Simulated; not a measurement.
# BN: band edges against volume, part 2 of 3

How do the gap and the masses of BN follow its volume? The cell was relaxed beforehand at this level; its volume lies 1.4 % under that of the starting entry.

DFT r2SCAN, scalar-relativistic, plane waves, PAW; PAW set soft_1.

So far, gap on the ground-state mesh (eV): step 2 (tighter thresholds) 4.99; step 4 (band edges, V/V0 = 1) 4.99; step 6 (band edges, V/V0 = 0.98) 5.02; step 8 (band edges, V/V0 = 1.02) 4.97; step 10 (band edges, V/V0 = 0.96) 5.05.

**11. Cell, V/V0 = 1.04**

The cell differs from the one that the last finished run ended in (a 2.517 → 2.585 Å, b 2.517 → 2.585 Å, c 2.517 → 2.585 Å).

input.yaml

```yaml
crystal:
  lattice:
    - [0.0, 1.828178731, 1.828178731]
    - [1.828178731, 0.0, 1.828178731]
    - [1.828178731, 1.828178731, 0.0]
  atoms:
    - { symbol: B, position: [0.0, 0.0, 0.0] }
    - { symbol: "N", position: [0.25, 0.25, 0.25] }
kpoints:
  mp_grid: { grid: [8, 8, 8] }
hamiltonian:
  xc: r2scan
  pseudopotentials: { kind: paw, paw: { folder: soft_1 } }
scf:
  occupations: { method: gaussian, width: 0.02 }
output:
  forces: true
  stress: true
  eigenvalues: true
```

The run is started by

```sh
> dft run input.yaml --threads 4 --pin off --max-ram 9216MiB --backend cpu --events-out ev --progress --plain --runs-dir out
```

Numbers of over 12 decimals in the logs are rounded to 6 here.

Log:

```text
[...]
Crystal: 2 atoms, lattice volume = 12.220 Å³
Basis set: ecut = 500 eV, 331 PW (Γ), exchange–correlation on 80×80×80 points (64 copies of the dense FFT grid, shifted against one another)
Bands: 8, of which v1, the nominal top of the filled ones, is band 4 counted from 1 (3 counted from 0)
Symmetry: 24 space group operations
[...]
k-points: 29 of 512 (time reversal used)
[...]
Free energy (F): -543.987679 eV
[...]
Internal energy: -543.987679 eV  (E = F + TS)
E sigma→0 (E₀):  -543.987679 eV
Fermi energy:    12.929975 eV
[...]
--- Stress (GPa, compression-positive) ---
      -14.269261       0.000000      -0.000000
       -0.000000     -14.269261       0.000000
       -0.000000       0.000000     -14.269261
  P = ⅓ Tr σ = -14.2693 GPa (-142.693 kbar)
--- Band table (eV; the first three rows and the last of 29) ---
[...]
[key lines of the parts left out:]
SCF converged after 7 iterations
```

It took 0.44 s on 4 threads of Arm Neoverse V2, shared host; peak memory 0.28 GiB.

The pressure is -14.27 GPa.

The run ends at a pressure of -14.27 GPa.

**12. Band edges, V/V0 = 1.04**

input.yaml, the sections that differ from step 11:

```yaml
scf:
  occupations: { method: gaussian, width: 0.01 }
  n_extra_bands: 8
output:
  eigenvalues: true
  eigenstates:
    kpoints:
      - [0.0, 0.5, 0.5]
      - [0.0, 0.502327709, 0.502327709]
      - [0.002327709, 0.5, 0.502327709]
      - [0.002327709, 0.502327709, 0.5]
      - [0.001645939, 0.501645939, 0.503291878]
      - [-0.001645939, 0.501645939, 0.5]
      - [0.001645939, 0.503291878, 0.501645939]
      - [-0.001645939, 0.5, 0.501645939]
      [... 98 more points cut here ...]
checkpoint:
  read: start.run
  write: ck
  compress: false
  write_wavefunctions: false
  write_every: 100000
# crystal, kpoints, hamiltonian: as in step 11
```

Log:

```text
[...]
Crystal: 2 atoms, lattice volume = 12.220 Å³
Basis set: ecut = 500 eV, 331 PW (Γ), exchange–correlation on 80×80×80 points (64 copies of the dense FFT grid, shifted against one another)
Bands: 12, of which v1, the nominal top of the filled ones, is band 4 counted from 1 (3 counted from 0)
Symmetry: 24 space group operations
[...]
k-points: 29 of 512 (time reversal used)
[...]
Fermi energy:    12.929944 eV
[...]
--- Band table (eV; the first three rows and the last of 29) ---
  k-point 0: bands = [-10.4442, 10.4586, 10.4586, 10.4586, 19.8436, 19.8436, 19.8436, 20.8896, ... 4 higher]
  k-point 1: bands = [-10.0631, 8.5422, 10.0811, 10.0811, 20.0918, 20.4201, 20.4201, 22.2365, ... 4 higher]
  k-point 2: bands = [-8.9625, 4.8766, 9.3318, 9.3318, 20.4051, 21.3856, 21.3856, 24.5230, ... 4 higher]
  k-point 28: bands = [-4.6786, 2.6382, 3.5146, 4.0231, 20.6459, 24.2854, 25.4738, 25.7116, ... 4 higher]
[key lines of the parts left out:]
SCF converged after 2 iterations
Free energy (F): -543.987679 eV
```

It took 0.73 s on 4 threads; peak memory 0.26 GiB.

Principal masses from central differences at 0.008 and 0.03 1/Å; none where several bands meet, where no mass tensor could be fitted or where the gap at the point is too small for a parabola. Band extrema:

```tsv
band	point	k1	k2	k3	valleys in the zone	degeneracy	E - E_VBM (eV)	direct gap there (eV)	m1 (m_e)	m2 (m_e)	m3 (m_e)	DOS mass of one valley (m_e)	conductivity mass (m_e)	non-parabolicity (1/eV)
conduction	X	0	0.5	0.5	3	1	4.943	9.866	0.294	0.294	0.888	0.425	0.378	-
valence	Γ	0	0	0	1	3	0	9.385	-	-	-	-	-	-
```

The gap is 4.943 eV, -52 meV against the first member of the series.

**13. Cell, V/V0 = 0.94**

The cell differs from the one that the last finished run ended in (a 2.585 → 2.500 Å, b 2.585 → 2.500 Å, c 2.585 → 2.500 Å).

input.yaml, the sections that differ from step 12:

```yaml
crystal:
  lattice:
    - [0.0, 1.7675979538, 1.7675979538]
    - [1.7675979538, 0.0, 1.7675979538]
    - [1.7675979538, 1.7675979538, 0.0]
  atoms:
    - { symbol: B, position: [0.0, 0.0, 0.0] }
    - { symbol: "N", position: [0.25, 0.25, 0.25] }
scf:
  occupations: { method: gaussian, width: 0.02 }
output:
  forces: true
  stress: true
  eigenvalues: true
# kpoints, hamiltonian: as in step 12
# checkpoint: removed
```

Log:

```text
[...]
Crystal: 2 atoms, lattice volume = 11.045 Å³
Basis set: ecut = 500 eV, 283 PW (Γ), exchange–correlation on 80×80×80 points (64 copies of the dense FFT grid, shifted against one another)
Bands: 8, of which v1, the nominal top of the filled ones, is band 4 counted from 1 (3 counted from 0)
Symmetry: 24 space group operations
[...]
k-points: 29 of 512 (time reversal used)
[...]
Free energy (F): -543.952463 eV
[...]
Internal energy: -543.952463 eV  (E = F + TS)
E sigma→0 (E₀):  -543.952463 eV
Fermi energy:    14.640127 eV
[...]
--- Stress (GPa, compression-positive) ---
       27.072113       0.000000      -0.000000
        0.000000      27.072113       0.000000
        0.000000       0.000000      27.072113
  P = ⅓ Tr σ = 27.0721 GPa (270.721 kbar)
--- Band table (eV; the first three rows and the last of 29) ---
[...]
[key lines of the parts left out:]
SCF converged after 7 iterations
```

Run time: 0.43 s. Hardware: 4 threads; peak memory 0.28 GiB.

The pressure is 27.07 GPa.

The run ends at a pressure of 27.07 GPa.

**14. Band edges, V/V0 = 0.94**

input.yaml, the sections that differ from step 13:

```yaml
scf:
  occupations: { method: gaussian, width: 0.01 }
  n_extra_bands: 8
output:
  eigenvalues: true
  eigenstates:
    kpoints:
      - [0.0, 0.5, 0.5]
      - [0.0, 0.502250576, 0.502250576]
      - [0.002250576, 0.5, 0.502250576]
      - [0.002250576, 0.502250576, 0.5]
      - [0.001591397, 0.501591397, 0.503182795]
      - [-0.001591397, 0.501591397, 0.5]
      - [0.001591397, 0.503182795, 0.501591397]
      - [-0.001591397, 0.5, 0.501591397]
      [... 98 more points cut here ...]
checkpoint:
  read: start.run
  write: ck
  compress: false
  write_wavefunctions: false
  write_every: 100000
# crystal, kpoints, hamiltonian: as in step 13
```

Log:

```text
[...]
Crystal: 2 atoms, lattice volume = 11.045 Å³
Basis set: ecut = 500 eV, 283 PW (Γ), exchange–correlation on 80×80×80 points (64 copies of the dense FFT grid, shifted against one another)
Bands: 12, of which v1, the nominal top of the filled ones, is band 4 counted from 1 (3 counted from 0)
Symmetry: 24 space group operations
[...]
k-points: 29 of 512 (time reversal used)
[...]
Fermi energy:    14.640108 eV
[...]
--- Band table (eV; the first three rows and the last of 29) ---
  k-point 0: bands = [-9.9828, 12.1047, 12.1047, 12.1047, 21.9946, 21.9946, 21.9946, 24.2904, ... 4 higher]
  k-point 1: bands = [-9.5690, 10.0557, 11.6838, 11.6838, 22.5413, 22.6369, 22.6369, 25.4694, ... 4 higher]
  k-point 2: bands = [-8.3668, 6.1085, 10.8561, 10.8561, 23.1726, 23.6791, 23.6791, 27.5932, ... 4 higher]
  k-point 28: bands = [-3.5030, 3.8301, 4.3737, 4.9409, 22.7621, 27.2065, 28.0073, 28.7741, ... 4 higher]
[key lines of the parts left out:]
SCF converged after 2 iterations
Free energy (F): -543.952463 eV
```

Run time: 0.7 s. Hardware: 4 threads; peak memory 0.26 GiB; 2.3 s of CPU time.

Principal masses from central differences at 0.008 and 0.03 1/Å; none where several bands meet, where no mass tensor could be fitted or where the gap at the point is too small for a parabola. Band extrema:

```tsv
band	point	k1	k2	k3	valleys in the zone	degeneracy	E - E_VBM (eV)	direct gap there (eV)	m1 (m_e)	m2 (m_e)	m3 (m_e)	DOS mass of one valley (m_e)	conductivity mass (m_e)	non-parabolicity (1/eV)
conduction	X	0	0.5	0.5	3	1	5.071	10.51	0.288	0.288	0.848	0.413	0.369	-
valence	Γ	0	0	0	1	3	0	9.89	-	-	-	-	-	-
```

The gap is 5.071 eV, +77 meV against the first member of the series.

**15. Cell, V/V0 = 1.06**

The cell differs from the one that the last finished run ended in (a 2.500 → 2.602 Å, b 2.500 → 2.602 Å, c 2.500 → 2.602 Å).

input.yaml, the sections that differ from step 14:

```yaml
crystal:
  lattice:
    - [0.0, 1.8398234954, 1.8398234954]
    - [1.8398234954, 0.0, 1.8398234954]
    - [1.8398234954, 1.8398234954, 0.0]
  atoms:
    - { symbol: B, position: [0.0, 0.0, 0.0] }
    - { symbol: "N", position: [0.25, 0.25, 0.25] }
scf:
  occupations: { method: gaussian, width: 0.02 }
output:
  forces: true
  stress: true
  eigenvalues: true
# kpoints, hamiltonian: as in step 14
# checkpoint: removed
```

Log:

```text
[...]
Crystal: 2 atoms, lattice volume = 12.455 Å³
Basis set: ecut = 500 eV, 331 PW (Γ), exchange–correlation on 80×80×80 points (64 copies of the dense FFT grid, shifted against one another)
Bands: 8, of which v1, the nominal top of the filled ones, is band 4 counted from 1 (3 counted from 0)
Symmetry: 24 space group operations
[...]
k-points: 29 of 512 (time reversal used)
[...]
Free energy (F): -543.962118 eV
[...]
Internal energy: -543.962118 eV  (E = F + TS)
E sigma→0 (E₀):  -543.962118 eV
Fermi energy:    12.622590 eV
[...]
--- Stress (GPa, compression-positive) ---
      -20.468915       0.000000      -0.000000
        0.000000     -20.468915       0.000000
       -0.000000       0.000000     -20.468915
  P = ⅓ Tr σ = -20.4689 GPa (-204.689 kbar)
--- Band table (eV; the first three rows and the last of 29) ---
[...]
[key lines of the parts left out:]
SCF converged after 7 iterations
```

Run time: 0.44 s. Hardware: 4 threads; peak memory 0.28 GiB; 1.2 s of CPU time.

The pressure is -20.47 GPa.

The run ends at a pressure of -20.47 GPa.

**16. Band edges, V/V0 = 1.06**

input.yaml, the sections that differ from step 15:

```yaml
scf:
  occupations: { method: gaussian, width: 0.01 }
  n_extra_bands: 8
output:
  eigenvalues: true
  eigenstates:
    kpoints:
      - [0.0, 0.5, 0.5]
      - [0.0, 0.502342536, 0.502342536]
      - [0.002342536, 0.5, 0.502342536]
      - [0.002342536, 0.502342536, 0.5]
      - [0.001656423, 0.501656423, 0.503312846]
      - [-0.001656423, 0.501656423, 0.5]
      - [0.001656423, 0.503312846, 0.501656423]
      - [-0.001656423, 0.5, 0.501656423]
      [... 98 more points cut here ...]
checkpoint:
  read: start.run
  write: ck
  compress: false
  write_wavefunctions: false
  write_every: 100000
# crystal, kpoints, hamiltonian: as in step 15
```

Log:

```text
[...]
Crystal: 2 atoms, lattice volume = 12.455 Å³
Basis set: ecut = 500 eV, 331 PW (Γ), exchange–correlation on 80×80×80 points (64 copies of the dense FFT grid, shifted against one another)
Bands: 12, of which v1, the nominal top of the filled ones, is band 4 counted from 1 (3 counted from 0)
Symmetry: 24 space group operations
[...]
k-points: 29 of 512 (time reversal used)
[...]
Fermi energy:    12.622559 eV
[...]
--- Band table (eV; the first three rows and the last of 29) ---
  k-point 0: bands = [-10.5260, 10.1642, 10.1642, 10.1642, 19.4542, 19.4542, 19.4542, 20.2762, ... 4 higher]
  k-point 1: bands = [-10.1510, 8.2705, 9.7943, 9.7943, 19.6353, 20.0190, 20.0190, 21.6676, ... 4 higher]
  k-point 2: bands = [-9.0693, 4.6557, 9.0590, 9.0590, 19.9003, 20.9703, 20.9703, 23.9726, ... 4 higher]
  k-point 28: bands = [-4.8889, 2.4256, 3.3601, 3.8580, 20.2634, 23.7583, 24.8794, 25.2929, ... 4 higher]
[key lines of the parts left out:]
SCF converged after 2 iterations
Free energy (F): -543.962118 eV
```

The job ended after 0.73 s (4 threads; peak memory 0.26 GiB).

Principal masses from central differences at 0.008 and 0.03 1/Å; none where several bands meet, where no mass tensor could be fitted or where the gap at the point is too small for a parabola. Band extrema:

```tsv
band	point	k1	k2	k3	valleys in the zone	degeneracy	E - E_VBM (eV)	direct gap there (eV)	m1 (m_e)	m2 (m_e)	m3 (m_e)	DOS mass of one valley (m_e)	conductivity mass (m_e)	non-parabolicity (1/eV)
conduction	X	0	0.5	0.5	3	1	4.917	9.747	0.294	0.294	0.892	0.425	0.378	-
valence	Γ	0	0	0	1	3	0	9.29	-	-	-	-	-	-
```

The gap is 4.917 eV, -77 meV against the first member of the series.

**17. Cell, V/V0 = 0.91**

The cell differs from the one that the last finished run ended in (a 2.602 → 2.473 Å, b 2.602 → 2.473 Å, c 2.602 → 2.473 Å).

input.yaml, the sections that differ from step 16:

```yaml
crystal:
  lattice:
    - [0.0, 1.7485900511, 1.7485900511]
    - [1.7485900511, 0.0, 1.7485900511]
    - [1.7485900511, 1.7485900511, 0.0]
  atoms:
    - { symbol: B, position: [0.0, 0.0, 0.0] }
    - { symbol: "N", position: [0.25, 0.25, 0.25] }
scf:
  occupations: { method: gaussian, width: 0.02 }
output:
  forces: true
  stress: true
  eigenvalues: true
# kpoints, hamiltonian: as in step 16
# checkpoint: removed
```

Log:

```text
[...]
Crystal: 2 atoms, lattice volume = 10.693 Å³
Basis set: ecut = 500 eV, 283 PW (Γ), exchange–correlation on 80×80×80 points (64 copies of the dense FFT grid, shifted against one another)
Bands: 8, of which v1, the nominal top of the filled ones, is band 4 counted from 1 (3 counted from 0)
Symmetry: 24 space group operations
[...]
k-points: 29 of 512 (time reversal used)
[...]
Free energy (F): -543.874991 eV
[...]
Internal energy: -543.874991 eV  (E = F + TS)
E sigma→0 (E₀):  -543.874991 eV
Fermi energy:    15.218050 eV
[...]
--- Stress (GPa, compression-positive) ---
       43.752598       0.000000      -0.000000
        0.000000      43.752598       0.000000
       -0.000000       0.000000      43.752598
  P = ⅓ Tr σ = 43.7526 GPa (437.526 kbar)
--- Band table (eV; the first three rows and the last of 29) ---
[...]
[key lines of the parts left out:]
SCF converged after 7 iterations
```

The job ended after 0.42 s (4 threads; peak memory 0.28 GiB; 1.2 s of CPU time).

The pressure is 43.75 GPa.

The run ends at a pressure of 43.75 GPa.

**18. Band edges, V/V0 = 0.91**

input.yaml, the sections that differ from step 17:

```yaml
scf:
  occupations: { method: gaussian, width: 0.01 }
  n_extra_bands: 8
output:
  eigenvalues: true
  eigenstates:
    kpoints:
      - [0.0, 0.5, 0.5]
      - [0.0, 0.502226374, 0.502226374]
      - [0.002226374, 0.5, 0.502226374]
      - [0.002226374, 0.502226374, 0.5]
      - [0.001574284, 0.501574284, 0.503148568]
      - [-0.001574284, 0.501574284, 0.5]
      - [0.001574284, 0.503148568, 0.501574284]
      - [-0.001574284, 0.5, 0.501574284]
      [... 98 more points cut here ...]
checkpoint:
  read: start.run
  write: ck
  compress: false
  write_wavefunctions: false
  write_every: 100000
# crystal, kpoints, hamiltonian: as in step 17
```

Log:

```text
[...]
Crystal: 2 atoms, lattice volume = 10.693 Å³
Basis set: ecut = 500 eV, 283 PW (Γ), exchange–correlation on 80×80×80 points (64 copies of the dense FFT grid, shifted against one another)
Bands: 12, of which v1, the nominal top of the filled ones, is band 4 counted from 1 (3 counted from 0)
Symmetry: 24 space group operations
[...]
k-points: 29 of 512 (time reversal used)
[...]
Fermi energy:    15.218032 eV
[...]
--- Band table (eV; the first three rows and the last of 29) ---
  k-point 0: bands = [-9.8243, 12.6635, 12.6635, 12.6635, 22.7157, 22.7157, 22.7157, 25.4345, ... 4 higher]
  k-point 1: bands = [-9.3998, 10.5678, 12.2277, 12.2277, 23.3461, 23.3805, 23.3805, 26.5754, ... 4 higher]
  k-point 2: bands = [-8.1645, 6.5260, 11.3734, 11.3734, 24.0937, 24.4478, 24.4478, 28.6306, ... 4 higher]
  k-point 28: bands = [-3.1038, 4.2363, 4.6637, 5.2505, 23.4731, 28.1886, 28.7725, 29.8862, ... 4 higher]
[key lines of the parts left out:]
SCF converged after 2 iterations
Free energy (F): -543.874991 eV
```

Elapsed: 0.69 s, on 4 threads; peak memory 0.26 GiB.

Principal masses from central differences at 0.008 and 0.03 1/Å; none where several bands meet, where no mass tensor could be fitted or where the gap at the point is too small for a parabola. Band extrema:

```tsv
band	point	k1	k2	k3	valleys in the zone	degeneracy	E - E_VBM (eV)	direct gap there (eV)	m1 (m_e)	m2 (m_e)	m3 (m_e)	DOS mass of one valley (m_e)	conductivity mass (m_e)	non-parabolicity (1/eV)
conduction	X	0	0.5	0.5	3	1	5.109	10.73	0.286	0.286	0.838	0.409	0.367	-
valence	Γ	0	0	0	1	3	0	10.05	-	-	-	-	-	-
```

The gap is 5.109 eV, +115 meV against the first member of the series.

(Continued in part 3 of 3.)

[Launcher and loader lines and one remark on files are left out of these logs.]

[Logs are printed without paths, hosts, clocks, repeated set-up lines and the standing remarks that a program may print on its own settings, such as how far it seeks lower states.]

[Hosts, paths, dates, database ids (printed as entryN), source tags and the programs' standing remarks are cut or masked in the printed files.]
